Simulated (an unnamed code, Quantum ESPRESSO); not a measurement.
Consider GaN, space group F-43m.

It takes space group F-43m (No. 216, cubic). Conventional cell: a = 4.457 Å, b = 4.457 Å, c = 4.457 Å, α = 90.00°, β = 90.00°, γ = 90.00°. Nearest to Ga lie 4 N at 1.93 Å. Nearest to N lie 4 Ga at 1.93 Å. Farther neighbours and most contacts between anions are not listed.

```xyz
2
Lattice="-2.2285 0.0000 2.2285 0.0000 2.2285 2.2285 -2.2285 2.2285 0.0000" Properties=species:S:1:pos:R:3 pbc="T T T"
Ga    0.0000    0.0000    0.0000
N    -3.3427    3.3427    3.3427
```

Method: DFT LDA, scalar-relativistic, plane waves, JTH PAW pseudopotentials (Quantum ESPRESSO 7.5). Settings: cutoff 50 Ry, 12×12×12 k-mesh, fixed occupations, 4×4×4 q-mesh, acoustic sum rule “simple”.

Matdyn.x, sum rule simple.

Q: What does the calculation give for the phonon branches?

With 2 atoms in the cell there are 6 branches, three of them acoustic and zero at Γ. The masses differ by a factor of 5.0 (Ga against N): the 3 top branches, three for each N, split off, and on this path no mode lies between 347 and 552 cm⁻¹. The highest branch reaches 731 cm⁻¹ on this path, at Γ. No branch goes imaginary on this path.

Matdyn.x, sum rule simple. Phonon branches along the path, in cm⁻¹:

```
    point  branch 1  branch 2  branch 3  branch 4  branch 5  branch 6
        Γ         0         0         0       552       552       731
  halfway       150       150       235       590       590       716
        X       193       193       347       616       616       688
  halfway       191       210       338       613       627       688
        U       183       238       316       604       645       688
jump to K       183       238       316       604       645       688
  halfway       118       177       250       570       603       706
        Γ         0         0         0       552       552       731
  halfway       104       104       240       567       567       717
        L       137       137       342       577       577       698
  halfway       172       211       315       595       628       692
        W       211       245       302       628       638       682
  halfway       202       215       329       622       625       687
        X       193       193       347       616       616       688
```

The phonon branches as a text plot (rows in cm⁻¹):

```
    716 |**********            ******************
    685 |          ************                  ****************
    655 |                *****                         ***
    624 |         *******     **                     ** *********
    594 |     ****       ****** **                ******
    563 |*****                 ********************
    533 |
    502 |
    472 |
    442 |
    411 |
    381 |
    350 |           ****                         ***           **
    320 |         **    ****                   **   ****    ***
    289 |        *          ***               *         ****
    259 |       *         **   **            *            *
    228 |      *        **  ***  *          *          *** ***
    198 |     *   ********     *  *        *         ************
    167 |    *  **        ****  **        *         ***
    137 |   * **              **  **     *    *******
    107 |    *                  ** **       **
     76 |  **                     * *   * **
     46 | **                       **** **
     15 |**                          ***
         Γ           X  U|K            Γ         L        W     X
```

Wall times in the study that this comes from, which may hold more runs than are used here (LDA, GaN, 2 atoms, k-mesh 12×12×12, cutoff 50 Ry), on shared hosts:

| program | run | q-mesh | hardware | wall time |
| --- | --- | --- | --- | --- |
| Quantum ESPRESSO's pw.x | SCF | – | 4 MPI ranks of Arm Neoverse N1 | 9.6 s |
| Quantum ESPRESSO's ph.x | phonons by linear response | 4×4×4 | 4 MPI ranks of Arm Neoverse N1 | 1.9 h |
| Quantum ESPRESSO's matdyn.x | phonon dispersion | 4×4×4 | 1 thread of Arm Neoverse N1 | 0.5 s |

Each time is that of one step. Some steps read the files of earlier runs, which need not all be listed here.

[Host names and launcher messages were left out of these logs when they were recorded.]

[Logs are printed without paths, hosts, clocks, repeated set-up lines and the standing remarks that a program may print on its own settings, such as how far it seeks lower states.]

[Hosts, paths, dates, database ids (printed as entryN), source tags and the programs' standing remarks are cut or masked in the printed files.]
